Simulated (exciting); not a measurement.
# KAsF6: the F K edge from the Bethe–Salpeter equation, part 3 of 3

Aim: the F K absorption edge of KAsF6 with the electron–hole interaction treated explicitly, and what each term of the kernel does.

exciting sodium; X-ray absorption, core-level Bethe-Salpeter equation, exchange and statically screened direct term, Tamm-Dancoff, all-electron LAPW+lo LDA.

So far. Step 5 (Independent particles): Maxima (height): 1.0 eV (0.39), 7.7 eV (0.61), 10.5 eV (0.35), 12.1 eV (0.25) and 18.9 eV (0.22); 1 lower ones aren't listed. The spectrum differs from the singlet run by 85 % r.m.s. Moving the earlier curve by +5.4 eV leaves 41 %. The highest maximum lies at 7.7 eV (0.61), against 1.5 eV (1.00). Step 6 (Exchange alone): Maxima (height): 1.1 eV (0.39), 7.8 eV (0.60), 10.5 eV (0.36), 12.1 eV (0.25) and 18.9 eV (0.22); 1 lower ones aren't listed.

## 7. A changed run

In this try the input is made faulty on purpose, to show what that does.

Contents of input.xml:

```
<input>
  <title>KAsF6</title>
  <structure speciespath="." autormt="false" epslat="1.0e-5">
    <crystal>
      <basevect>6.9428537806 4.0084584992 4.5819559427</basevect>
      <basevect>-6.9428537806 4.0084584992 4.5819559427</basevect>
      <basevect>0.0000000000 -8.0169169983 4.5819559427</basevect>
    </crystal>
    <species speciesfile="As.xml" rmt="1.819">
      <atom coord="0.0000000000 0.0000000000 0.0000000000"/>
    </species>
    <species speciesfile="K.xml" rmt="2.001">
      <atom coord="0.5000000000 0.5000000000 0.5000000000"/>
    </species>
    <species speciesfile="F.xml" rmt="1.319">
      <atom coord="0.7746030000 0.0784000000 0.7327000000"/>
      <atom coord="0.0784000000 0.7327000000 0.7746030000"/>
      <atom coord="0.7327000000 0.7746030000 0.0784000000"/>
      <atom coord="0.2253970000 0.9216000000 0.2673000000"/>
      <atom coord="0.9216000000 0.2673000000 0.2253970000"/>
      <atom coord="0.2673000000 0.2253970000 0.9216000000"/>
    </species>
  </structure>
  <groundstate do="skip" xctype="LDA_PW" ngridk="3 3 3" rgkmax="6.5" gmaxvr="14" nempty="8" swidth="0.001" maxscl="100" epsengy="1e-5"/>
  <xs xstype="BSE" ngridk="3 3 3" ngridq="3 3 3" vkloff="0.097 0.273 0.493" rgkmax="6.5" nempty="6" gqmax="3" lmaxapwwf="5" lmaxemat="2" broad="0.01654" tevout="true">
    <energywindow intv="23.567 25.184" points="439"/>
    <screening screentype="full" nempty="76"/>
    <BSE xas="true" xasspecies="3" xasatom="1" xasedge="K" bsetype="singlet" nstlxas="1 2"/>
    <qpointset>
      <qpoint>0 0 0</qpoint>
    </qpointset>
    <plan>
      <doonly task="writepmatxs"/>
      <doonly task="scrcoulint"/>
      <doonly task="exccoulint"/>
    </plan>
  </xs>
</input>
```

Contents of input.xml for the last start (plan only):

```
  <plan>
    <doonly task="bse"/>
  </plan>
```

Run with:

```bash
$ OMP_NUM_THREADS=1 mpirun -n 4 exciting
$ OMP_NUM_THREADS=4 exciting
```

Numbers of over 12 decimals in the logs are rounded to 6 here.

The log of the run:

```text
| EXCITING SODIUM started for task writepmatxs ( 320)                          =
Info(writepmatxs): Momentum matrix elements finished
| EXCITING SODIUM started for task scrcoulint ( 440)                           =
Info(scrcoulintlauncher): Setting up screened Coulomb interaction matrix W.
Info(scrcoulintlauncher): Using momentum transfer vectors from list :   1 to  1
Info(scrcoulintlauncher): Calculating screened Coulomb interaction matrix W
Info(scrcoulintlauncher): Momentum transfer list index: iqmt=  1
[...]
Info(setup_bse_block): Setting up RR part of hamiltonian
Info(setup_bse_block): Singlet spin state
Info(bse): Diagonalizing RR Hamiltonian (TDA)
Info(bse): Invoking Lapack routine ZHEEVR
       108 eigen solutions found in the interval:
         i1=       1 i2=     108
Info(bse): Writing excition energies and oscillator strengths to text file.
Info(makespectrum_dist): Making spectrum using formula for coupling with time reversed AR basis.
Info(makespectrum_dist): Using formalism for vanishing momentum transfer.
Info(writederived): Writing quantities derived from the macroscopic dielectric function.
Info(bselauncher): Spectrum finished for iqmt=  1
Info(bselauncher): All done for BSE type singlet
```

Wall time 96 s (4 MPI ranks of Arm Neoverse V1, shared host).

Wall time by task: writepmatxs 7.7 s, scrcoulint 56 s, exccoulint 28 s, bse 1.1 s.

The input has a fault: far too few conduction bands in the BSE. Against the singlet run the r.m.s. difference is 89 %. The highest maximum lies at -3.7 eV (0.45), against 1.5 eV (1.00). The first bright state moves from -4.22 to -3.71 eV. Transitions to the missing bands are absent and can't mix into the lines that are left.

| E (eV) | first run | this run |
| --- | --- | --- |
| -7.0 | 0.03 | 0.01 |
| -6.0 | 0.06 | 0.02 |
| -5.0 | 0.22 | 0.05 |
| -4.0 | 0.69 | 0.32 |
| -3.0 | 0.12 | 0.13 |
| -2.0 | 0.07 | 0.03 |
| -1.0 | 0.11 | 0.03 |
| 0.0 | 0.13 | 0.02 |
| 1.0 | 0.51 | 0.02 |
| 2.0 | 0.65 | 0.08 |
| 3.0 | 0.52 | 0.04 |
| 4.0 | 0.33 | 0.02 |
| 5.0 | 0.22 | 0.01 |
| 6.0 | 0.27 | 0.00 |
| 7.0 | 0.25 | 0.00 |
| 8.0 | 0.20 | 0.00 |
| 9.0 | 0.17 | 0.00 |
| 10.0 | 0.14 | 0.00 |
| 11.0 | 0.11 | 0.00 |
| 12.0 | 0.11 | 0.00 |
| 13.0 | 0.11 | 0.00 |
| 14.0 | 0.14 | 0.00 |
| 15.0 | 0.14 | 0.00 |
| 16.0 | 0.15 | 0.00 |
| 17.0 | 0.13 | 0.00 |
| 18.0 | 0.10 | 0.00 |
| 19.0 | 0.11 | 0.00 |
| 20.0 | 0.12 | 0.00 |
| 21.0 | 0.09 | 0.00 |

## 8. The levels of theory side by side

| level | curve passes 0.15 (eV) | highest maximum (eV) | its height |
| --- | --- | --- | --- |
| IP | 0.3 | 7.7 | 0.61 |
| RPA | 0.3 | 7.8 | 0.60 |
| singlet | -5.2 | 1.5 | 1.00 |

| E (eV) | IP | RPA | singlet |
| --- | --- | --- | --- |
| -7.0 | 0.00 | 0.00 | 0.03 |
| -6.0 | 0.00 | 0.00 | 0.06 |
| -5.0 | 0.01 | 0.01 | 0.22 |
| -4.0 | 0.01 | 0.01 | 0.69 |
| -3.0 | 0.01 | 0.01 | 0.12 |
| -2.0 | 0.02 | 0.02 | 0.07 |
| -1.0 | 0.03 | 0.03 | 0.11 |
| 0.0 | 0.10 | 0.09 | 0.13 |
| 1.0 | 0.39 | 0.37 | 0.51 |
| 2.0 | 0.10 | 0.10 | 0.65 |
| 3.0 | 0.07 | 0.07 | 0.52 |
| 4.0 | 0.17 | 0.17 | 0.33 |
| 5.0 | 0.25 | 0.24 | 0.22 |
| 6.0 | 0.35 | 0.34 | 0.27 |
| 7.0 | 0.48 | 0.46 | 0.25 |
| 8.0 | 0.59 | 0.59 | 0.20 |
| 9.0 | 0.40 | 0.41 | 0.17 |
| 10.0 | 0.30 | 0.30 | 0.14 |
| 11.0 | 0.30 | 0.30 | 0.11 |
| 12.0 | 0.25 | 0.25 | 0.11 |
| 13.0 | 0.19 | 0.19 | 0.11 |
| 14.0 | 0.19 | 0.19 | 0.14 |
| 15.0 | 0.18 | 0.19 | 0.14 |
| 16.0 | 0.19 | 0.19 | 0.15 |
| 17.0 | 0.19 | 0.19 | 0.13 |
| 18.0 | 0.19 | 0.19 | 0.10 |
| 19.0 | 0.22 | 0.22 | 0.11 |
| 20.0 | 0.18 | 0.18 | 0.12 |
| 21.0 | 0.18 | 0.19 | 0.09 |

## 9. Outcome

| Quantity | Value |
| --- | --- |
| absorber and edge | F K, atom 3 |
| surroundings | 1 As at 1.71 Å (terminal, site symmetry 1) |
| first bright state | -4.22 eV from the Kohn–Sham onset, on this mesh |
| highest maximum | 1.5 eV |
| cost of the BSE run | 22 min on 4 MPI ranks of Arm Neoverse V1, shared host; the last task ran on as many threads |

**Reading.** Is a core exciton bound? Yes on this mesh: the first bright state (over 5 % of the brightest) lies at -4.22 eV from the Kohn–Sham onset and at -4.48 eV from the lowest bare transition of its own mesh; weaker or dark states reach down to -4.27 eV. Exchange alone changes the independent-particle spectrum by 2 % r.m.s. With 27 k points the binding energies are rough, and fine structure above the first lines is partly noise of the mesh. The kernel cutoff is low for a compact core orbital, so the effect of exchange is a lower bound. The zero comes from the unshifted 3×3×3 ground-state mesh; it is exact only where the band minimum lies on that mesh. The Kohn–Sham onset, 653 eV, is no photon energy: the scale needs a rigid shift. Bands and screening come from semilocal DFT, whose small gap overscreens. Vibrations and energy-dependent lifetimes are left out. The structure is a published determination, not relaxed.

[Banner, clock and machine lines of the logs are left out without a mark of their own.]

[Logs are printed without paths, hosts, clocks, repeated set-up lines and the standing remarks that a program may print on its own settings, such as how far it seeks lower states.]

[Hosts, paths, dates, database ids (printed as entryN), source tags and the programs' standing remarks are cut or masked in the printed files.]
